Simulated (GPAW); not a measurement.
# SiC (Moissanite 3C): what the settings do to the optical spectrum

Settings are changed, step by step, from a base run on SiC (Moissanite 3C).

Main program and level: GPAW 26.7.0; DFT, PBE, plane-wave PAW (GPAW data sets), scalar-relativistic, RPA, optical limit.

### Step 1. Starting point

It takes space group F-43m (No. 216, cubic). The conventional cell has a = 4.358 Å, b = 4.358 Å, c = 4.358 Å, α = 90.00°, β = 90.00°, γ = 90.00°. Si has 4 C at 1.89 Å nearest. Nearest to C lie 4 Si at 1.89 Å. Farther neighbours are not listed.

As a file:

```
Si C
1.0
     0.00000    2.17900    2.17900
     2.17900    0.00000    2.17900
     2.17900    2.17900    0.00000
Si C
1 1
Direct
  0.00000 0.00000 0.00000
  0.75000 0.75000 0.75000
```

### Step 2. Ground state

First the ground state: is it a metal or has it a gap?

This step: DFT, PBE, plane-wave PAW (GPAW data sets), scalar-relativistic, ground state (GPAW 26.7.0).

Contents of gs.py:

```python
from ase import Atoms
from ase.dft.bandgap import bandgap
from gpaw import GPAW, PW, FermiDirac

atoms = Atoms(['Si', 'C'],
              cell=[[0.000000000000, 2.179000000000, 2.179000000000],
                    [2.179000000000, 0.000000000000, 2.179000000000],
                    [2.179000000000, 2.179000000000, 0.000000000000]],
              scaled_positions=[[0.000000000000, 0.000000000000, 0.000000000000],
                                [0.750000000000, 0.750000000000, 0.750000000000]],
              pbc=[True, True, True])
atoms.calc = GPAW(mode=PW(550), xc='PBE', kpts={'size': (9, 9, 9), 'gamma': True},
                  occupations=FermiDirac(0.05), maxiter=150, txt='gs.txt')
print('energy (eV)', atoms.get_potential_energy())
print('Fermi level (eV)', atoms.calc.get_fermi_level())
print('valence electrons', atoms.calc.get_number_of_electrons())
print('gap (eV)', bandgap(atoms.calc, output=None)[0])
print('direct gap (eV)', bandgap(atoms.calc, direct=True, output=None)[0])
atoms.calc.write('gs.gpw')
```

Launch:

```bash
$ OMP_NUM_THREADS=1 python gs.py
```

Numbers of over 12 decimals in the logs are rounded to 6 here.

Log:

```text
__  _  _
 | _ |_)|_||  |
 |__||  | ||/\| - 26.7.0

Versions:
  Python: 3.12.14
  ASE:    3.29.0
  Numpy:  2.5.5
  Scipy:  1.18.1
  Libxc:  7.0.0

Input parameters:
  mode=PW(ecut=550.0),
  kpts=MonkhorstPack(size=(9, 9, 9), gamma=True),
  maxiter=150,
  occupations=Occupations(name='fermi-dirac', width=0.05, fixmagmom=False),
  xc=XC(name='PBE')

Diagonalizing LCAO Hamiltonian
Converting LCAO to pw mode

[...]
|          6 |        15.550 |     0.000 |
|          7 |        15.550 |     0.000 |

Gap: 1.496 eV
Transition (v -> c):
  (s=0, k=0, n=3, [0.00, 0.00, 0.00]) -> (s=0, k=30, n=4, [0.44, 0.44, 0.00])
Direct/indirect transitions are different
Direct gap: 4.622 eV
Transition at: (s=0, k=30, n=3, [0.44, 0.44, 0.00])

--- standard output ---
energy (eV) -14.970628
Fermi level (eV) 8.993442
valence electrons 8.0
gap (eV) 1.495812
direct gap (eV) 4.622340
[key lines of the parts left out:]
Converged in 8 steps
Free energy:     -14.970628
dipole moment: (-8.048186, -8.048186, -8.048186)  # |e|*Ang
```

Run time: 5.6 s. Hardware: 1 thread of Arm Neoverse V1, shared host; peak memory 0.14 GiB.

Read-outs, printed or worked out from the files:

```
energy                 : -14.97 eV
Fermi energy           : 8.993 eV
gap on the k-mesh      : 1.496 eV
direct gap on the mesh : 4.622 eV
electrons              : 8
```

There is a gap, 1.50 eV on this mesh (points off the mesh can give less), so no carriers' term is needed.

### Step 3. Bands for the response

The response needs many more empty bands than the density does.

This step: DFT, PBE, plane-wave PAW (GPAW data sets), scalar-relativistic, bands at fixed density (GPAW 26.7.0).

Contents of nscf.py:

```python
from ase.dft.bandgap import bandgap
from gpaw import GPAW, FermiDirac

calc = GPAW('gs.gpw').fixed_density(kpts={'size': (16, 16, 16), 'gamma': True}, nbands=25, convergence={'bands': 19},
                                    occupations=FermiDirac(0.001), txt='nscf.txt')
print('gap (eV)', bandgap(calc, output=None)[0])
print('direct gap (eV)', bandgap(calc, direct=True, output=None)[0])
print('top band over the Fermi level (eV)', min(calc.get_eigenvalues(kpt=k)[18] for k in range(len(calc.get_ibz_k_points()))) - calc.get_fermi_level())
calc.write('full.gpw', mode='all')
```

Launch:

```bash
$ OMP_NUM_THREADS=1 python nscf.py
```

Log:

```text
Diagonalizing LCAO Hamiltonian
Converting LCAO to pw mode
convergence criteria:
- Maximum integral of absolute [eigenst]ate change: 4e-08 eV^2 / valence electron
maximum number of iterations: 150

SCF iterations
|iter     |      energy | eigst |  dens |
|iter:   1||             | +3.18 |       |
|iter:   2||             | +1.41 |       |
|iter:   3||             | -1.00 |       |
|iter:   4||             | -2.69 |       |
|iter:   5||             | -4.69 |       |
|iter:   6||             | -6.19 |       |
|iter:   7||             | -7.47c|       |
SCF steps: 7
  __  _  _
 | _ |_)|_||  |
 |__||  | ||/\| - 26.7.0

Versions:
  Python: 3.12.14
  ASE:    3.29.0
  Numpy:  2.5.5
  Scipy:  1.18.1
  Libxc:  7.0.0

Input parameters:
  mode=PW(ecut=550.0),
  convergence={'bands': 19},
  gpts=array([18, 18, 18]),
  kpts=MonkhorstPack(size=(16, 16, 16), gamma=True),
  maxiter=150,
  nbands=25,
  occupations=Occupations(name='fermi-dirac', width=0.001, fixmagmom=False),
  parallel={},
  xc=XC(name='PBE')

--- standard output ---
gap (eV) 1.350157
direct gap (eV) 4.542540
top band over the Fermi level (eV) 32.398518
```

Elapsed: 37 s, on 1 thread; peak memory 0.2 GiB.

This step gave:

* gap on the k-mesh: 1.350 eV
* direct gap on the mesh: 4.543 eV

### Step 4. Dielectric function, RPA

Transitions between filled and empty bands, summed over the zone, give the optical response, so mesh, band count and broadening shape it.

The induced potential is part of this response.

This step: DFT, PBE, plane-wave PAW (GPAW data sets), scalar-relativistic, RPA, optical limit (GPAW 26.7.0).

Contents of df.py:

```python
from gpaw.response.df import DielectricFunction

df = DielectricFunction('full.gpw', frequencies={'type': 'nonlinear', 'domega0': 0.03, 'omega2': 8},
                        ecut=70,
                        eta=0.12,
                        nbands=19,
                        txt='df.txt')
for direction in ['x']:
    df.get_dielectric_function(xc='RPA', direction=direction, filename=f'df_{direction}.csv')
```

Launch:

```bash
$ OMP_NUM_THREADS=1 python df.py
```

Log:

```text
Using integrator: PointIntegrator
NonLinearFrequencyDescriptor(from 0.000 to 58.017 eV, 484 points)
Nonperiodic BCs:  [False False False]
Using integrator: PointIntegrator
NonLinearFrequencyDescriptor(from 0.000 to 58.017 eV, 484 points)
Nonperiodic BCs:  [False False False]

Calculating chi0 body with:
    Ground state adapter containing:
    Number of spins: 1
    Number of kpoints: 4096
    Number of irreducible kpoints: 145
    Number of completely occupied states: 4
    Number of partially occupied states: 4

    Linear response parametrization:
    q_c: [0.0, 0.0, 0.0]
[...]
Calculating chi0 optical extensions with:
    Ground state adapter containing:
    Number of spins: 1
    Number of kpoints: 4096
    Number of irreducible kpoints: 145
    Number of completely occupied states: 4
    Number of partially occupied states: 4

    Linear response parametrization:
    Number of frequency points: 484
    Planewave cutoff: 70.0
    Number of bands: 19
    Number of planewaves: 27
    Broadening (eta): 0.12
Integrating chi0 head and wings.

Symmetries of q_c:
    Direct symmetries (Uq -> q): 24
    Indirect symmetries (TUq -> q): 24
In total 48 allowed symmetries.

145 groups of equivalent kpoints. 96.4599609375% reduction.

Integral kind: spectral function wings
```

Elapsed: 5.7 s, on 1 thread; peak memory 0.23 GiB.

Read-outs, printed or worked out from the files:

- electronic dielectric constant ε∞, mean over x, y and z (by symmetry where fewer were run): 6.630
- main peak of Im epsilon, first axis: 6.913 eV

The Im ε, E ∥ x has structure finer than the step of the table below, so its rows give means over 0.25 eV, whole bins alone (the curve runs from 0 to 14.0 eV). Peaks (eV: height): 6.930: 21.0, 8.269: 13.7.

Values under the direct gap are tails of Lorentzian lines. Im ε, E ∥ x against photon energy; means over each step:

photon energy (eV), Im ε, E ∥ x and a bar:
```
     0.25        0.0 
     0.50        0.0 
     0.75        0.0 
     1.00        0.0 
     1.25        0.0 
     1.50        0.0 
     1.75        0.1 
     2.00        0.1 
     2.25        0.1 
     2.50        0.1 
     2.75        0.1 
     3.00        0.1 
     3.25        0.1 
     3.50        0.2 
     3.75        0.2 
     4.00        0.3 
     4.25        0.5 #
     4.50        1.0 #
     4.75        1.9 ###
     5.00        2.6 ####
     5.25        4.1 ######
     5.50        5.4 ########
     5.75        6.8 ##########
     6.00        8.8 #############
     6.25       10.4 ################
     6.50       15.7 ########################
     6.75       19.5 ##############################
     7.00       19.6 ##############################
     7.25       12.0 ##################
     7.50        9.7 ###############
     7.75       10.5 ################
     8.00       10.1 ###############
     8.25       13.0 ####################
     8.50       10.9 #################
     8.75        9.2 ##############
     9.00        9.2 ##############
     9.25        8.3 #############
     9.50        7.9 ############
     9.75        6.9 ##########
    10.00        6.3 ##########
    10.25        6.0 #########
    10.50        4.6 #######
    10.75        3.8 ######
    11.00        3.2 #####
    11.25        3.0 #####
    11.50        3.6 ######
    11.75        3.8 ######
    12.00        3.4 #####
    12.25        2.5 ####
    12.50        2.3 ###
    12.75        2.3 ###
    13.00        2.0 ###
    13.25        1.9 ###
    13.50        1.9 ###
    13.75        1.8 ###
```

### Step 5. Scissors of 0.25 eV

The gap is opened by hand; the transitions move up and the static response falls.

Edit df.py of step 4 so:

```diff
@@ -6,2 +6,3 @@
                         nbands=19,
+                        eshift=0.25,
                         txt='df.txt')
```

Launch:

```bash
$ OMP_NUM_THREADS=1 python df.py
```

Log:

```text
Using integrator: PointIntegrator
NonLinearFrequencyDescriptor(from 0.000 to 58.017 eV, 484 points)
Nonperiodic BCs:  [False False False]
Using integrator: PointIntegrator
NonLinearFrequencyDescriptor(from 0.000 to 58.017 eV, 484 points)
Nonperiodic BCs:  [False False False]

Calculating chi0 body with:
    Ground state adapter containing:
    Number of spins: 1
    Number of kpoints: 4096
    Number of irreducible kpoints: 145
    Number of completely occupied states: 4
    Number of partially occupied states: 4

    Linear response parametrization:
    q_c: [0.0, 0.0, 0.0]
[...]
Calculating chi0 optical extensions with:
    Ground state adapter containing:
    Number of spins: 1
    Number of kpoints: 4096
    Number of irreducible kpoints: 145
    Number of completely occupied states: 4
    Number of partially occupied states: 4

    Linear response parametrization:
    Number of frequency points: 484
    Planewave cutoff: 70.0
    Number of bands: 19
    Number of planewaves: 27
    Broadening (eta): 0.12
Integrating chi0 head and wings.

Symmetries of q_c:
    Direct symmetries (Uq -> q): 24
    Indirect symmetries (TUq -> q): 24
In total 48 allowed symmetries.

145 groups of equivalent kpoints. 96.4599609375% reduction.

Integral kind: spectral function wings
```

Elapsed: 5.7 s, on 1 thread; peak memory 0.23 GiB.

This step gave:

```
electronic dielectric constant ε∞, mean over x, y and z (by symmetry where fewer were run) : 6.456
main peak of Im epsilon, first axis                                                        : 7.156 eV
```

The Im ε has structure finer than the step of the table below, so its rows give means over 0.5 eV, whole bins alone (the curve runs from 0 to 14.0 eV). Peaks (eV: height): base run 6.93: 21.0, 8.27: 13.7; scissors of 0.25 eV 7.15: 20.8, 8.52: 13.7.

The runs together. Table of Im ε by photon energy; means over each step:

```csv
photon energy (eV),base run,scissors of 0.25 eV
0.5,0.0126,0.0113
1.0,0.0260,0.0233
1.5,0.0414,0.0369
2.0,0.0603,0.0533
2.5,0.0853,0.0744
3.0,0.121,0.104
3.5,0.180,0.149
4.0,0.308,0.231
4.5,1.04,0.498
5.0,2.75,1.84
5.5,5.41,4.10
6.0,8.63,6.86
6.5,15.3,11.1
7.0,18.3,19.2
7.5,9.96,13.2
8.0,10.9,10.1
8.5,11.1,12.0
9.0,9.06,9.46
9.5,7.79,8.38
10.0,6.31,6.95
10.5,4.71,5.86
11.0,3.25,3.80
11.5,3.50,3.12
12.0,3.29,3.73
12.5,2.30,2.58
13.0,2.02,2.21
13.5,1.88,1.91
```

ε∞ goes from 6.63 to 6.46 and the main peak goes from 6.91 to 7.16 eV, at about the same cost with the bands' step included (this step alone took 5.7 s, against 5.7 s).

### Step 6. Scissors of 0.5 eV

Edit df.py of step 5 so:

```diff
@@ -6,3 +6,3 @@
                         nbands=19,
-                        eshift=0.25,
+                        eshift=0.5,
                         txt='df.txt')
```

Launch:

```bash
$ OMP_NUM_THREADS=1 python df.py
```

Log:

```text
Using integrator: PointIntegrator
NonLinearFrequencyDescriptor(from 0.000 to 58.017 eV, 484 points)
Nonperiodic BCs:  [False False False]
Using integrator: PointIntegrator
NonLinearFrequencyDescriptor(from 0.000 to 58.017 eV, 484 points)
Nonperiodic BCs:  [False False False]

Calculating chi0 body with:
    Ground state adapter containing:
    Number of spins: 1
    Number of kpoints: 4096
    Number of irreducible kpoints: 145
    Number of completely occupied states: 4
    Number of partially occupied states: 4

    Linear response parametrization:
    q_c: [0.0, 0.0, 0.0]
[...]
Calculating chi0 optical extensions with:
    Ground state adapter containing:
    Number of spins: 1
    Number of kpoints: 4096
    Number of irreducible kpoints: 145
    Number of completely occupied states: 4
    Number of partially occupied states: 4

    Linear response parametrization:
    Number of frequency points: 484
    Planewave cutoff: 70.0
    Number of bands: 19
    Number of planewaves: 27
    Broadening (eta): 0.12
Integrating chi0 head and wings.

Symmetries of q_c:
    Direct symmetries (Uq -> q): 24
    Indirect symmetries (TUq -> q): 24
In total 48 allowed symmetries.

145 groups of equivalent kpoints. 96.4599609375% reduction.

Integral kind: spectral function wings
```

The job ended after 5.7 s (1 thread; peak memory 0.23 GiB).

This step gave:

| Item | Value |
| --- | --- |
| electronic dielectric constant ε∞, mean over x, y and z (by symmetry where fewer were run) | 6.293 |
| main peak of Im epsilon, first axis | 7.415 eV |

The Im ε has structure finer than the step of the table below, so its rows give means over 0.5 eV, whole bins alone (the curve runs from 0 to 14.0 eV). Peaks (eV: height): base run 6.93: 21.0, 8.27: 13.7; scissors of 0.5 eV 7.44: 20.9, 8.77: 13.7.

The runs together. Im ε against photon energy; means over each step:

```csv
photon energy (eV),base run,scissors of 0.5 eV
0.5,0.0126,0.0102
1.0,0.0260,0.0209
1.5,0.0414,0.0330
2.0,0.0603,0.0473
2.5,0.0853,0.0654
3.0,0.121,0.0897
3.5,0.180,0.125
4.0,0.308,0.184
4.5,1.04,0.312
5.0,2.75,1.04
5.5,5.41,2.76
6.0,8.63,5.42
6.5,15.3,8.65
7.0,18.3,15.3
7.5,9.96,18.3
8.0,10.9,9.98
8.5,11.1,10.9
9.0,9.06,11.1
9.5,7.79,9.08
10.0,6.31,7.80
10.5,4.71,6.34
11.0,3.25,4.72
11.5,3.50,3.27
12.0,3.29,3.51
12.5,2.30,3.31
13.0,2.02,2.31
13.5,1.88,2.03
```

ε∞ goes from 6.63 to 6.29 and the main peak goes from 6.91 to 7.41 eV, at about the same cost with the bands' step included (this step alone took 5.7 s, against 5.7 s).

### Step 7. Scissors of 0.75 eV

A scissors shift moves all empty bands up rigidly, as a cheap stand-in for the quasiparticle correction.

Edit df.py of step 6 so:

```diff
@@ -6,3 +6,3 @@
                         nbands=19,
-                        eshift=0.5,
+                        eshift=0.75,
                         txt='df.txt')
```

Launch:

```bash
$ OMP_NUM_THREADS=1 python df.py
```

Log:

```text
Using integrator: PointIntegrator
NonLinearFrequencyDescriptor(from 0.000 to 58.017 eV, 484 points)
Nonperiodic BCs:  [False False False]
Using integrator: PointIntegrator
NonLinearFrequencyDescriptor(from 0.000 to 58.017 eV, 484 points)
Nonperiodic BCs:  [False False False]

Calculating chi0 body with:
    Ground state adapter containing:
    Number of spins: 1
    Number of kpoints: 4096
    Number of irreducible kpoints: 145
    Number of completely occupied states: 4
    Number of partially occupied states: 4

    Linear response parametrization:
    q_c: [0.0, 0.0, 0.0]
[...]
Calculating chi0 optical extensions with:
    Ground state adapter containing:
    Number of spins: 1
    Number of kpoints: 4096
    Number of irreducible kpoints: 145
    Number of completely occupied states: 4
    Number of partially occupied states: 4

    Linear response parametrization:
    Number of frequency points: 484
    Planewave cutoff: 70.0
    Number of bands: 19
    Number of planewaves: 27
    Broadening (eta): 0.12
Integrating chi0 head and wings.

Symmetries of q_c:
    Direct symmetries (Uq -> q): 24
    Indirect symmetries (TUq -> q): 24
In total 48 allowed symmetries.

145 groups of equivalent kpoints. 96.4599609375% reduction.

Integral kind: spectral function wings
```

The job ended after 5.7 s (1 thread; peak memory 0.23 GiB).

Numbers from this step:

| Item | Value |
| --- | --- |
| electronic dielectric constant ε∞, mean over x, y and z (by symmetry where fewer were run) | 6.140 |
| main peak of Im epsilon, first axis | 7.658 eV |

The Im ε has structure finer than the step of the table below, so its rows give means over 0.25 eV, whole bins alone (the curve runs from 0 to 14.0 eV). Peaks (eV: height): base run 6.930: 21.0, 8.269: 13.7; scissors of 0.75 eV 7.670: 21.0, 9.023: 13.7.

The runs together. Im ε against photon energy; means over each step:

```csv
photon energy (eV),base run,scissors of 0.75 eV
0.25,0.00622,0.00457
0.50,0.0125,0.00919
0.75,0.0191,0.0139
1.00,0.0260,0.0189
1.25,0.0333,0.0241
1.50,0.0413,0.0296
1.75,0.0502,0.0356
2.00,0.0602,0.0422
2.25,0.0716,0.0496
2.50,0.0849,0.0578
2.75,0.101,0.0673
3.00,0.121,0.0782
3.25,0.146,0.0911
3.50,0.179,0.107
3.75,0.226,0.126
4.00,0.300,0.151
4.25,0.453,0.184
4.50,0.977,0.230
4.75,1.87,0.305
5.00,2.63,0.457
5.25,4.11,0.979
5.50,5.44,1.88
5.75,6.79,2.65
6.00,8.75,4.11
6.25,10.4,5.46
6.50,15.7,6.80
6.75,19.5,8.75
7.00,19.6,10.4
7.25,12.0,15.7
7.50,9.66,19.6
7.75,10.5,19.6
8.00,10.1,12.1
8.25,13.0,9.70
8.50,10.9,10.5
8.75,9.20,10.1
9.00,9.18,13.0
9.25,8.35,11.0
9.50,7.88,9.24
9.75,6.86,9.19
10.00,6.29,8.38
10.25,6.03,7.90
10.50,4.55,6.88
10.75,3.81,6.31
11.00,3.19,6.04
11.25,2.97,4.59
11.50,3.61,3.83
11.75,3.76,3.21
12.00,3.39,2.98
12.25,2.49,3.62
12.50,2.26,3.78
12.75,2.26,3.39
13.00,1.99,2.51
13.25,1.90,2.27
13.50,1.89,2.27
13.75,1.82,2.00
```

ε∞ goes from 6.63 to 6.14 and the main peak goes from 6.91 to 7.66 eV, at about the same cost with the bands' step included (this step alone took 5.7 s, against 5.7 s).

(Continued in part 2 of 2.)

[Machine, clock and banner lines and Python warnings are left out of the logs.]

[Logs are printed without paths, hosts, clocks, repeated set-up lines and the standing remarks that a program may print on its own settings, such as how far it seeks lower states.]

[Hosts, paths, dates, database ids (printed as entryN), source tags and the programs' standing remarks are cut or masked in the printed files.]
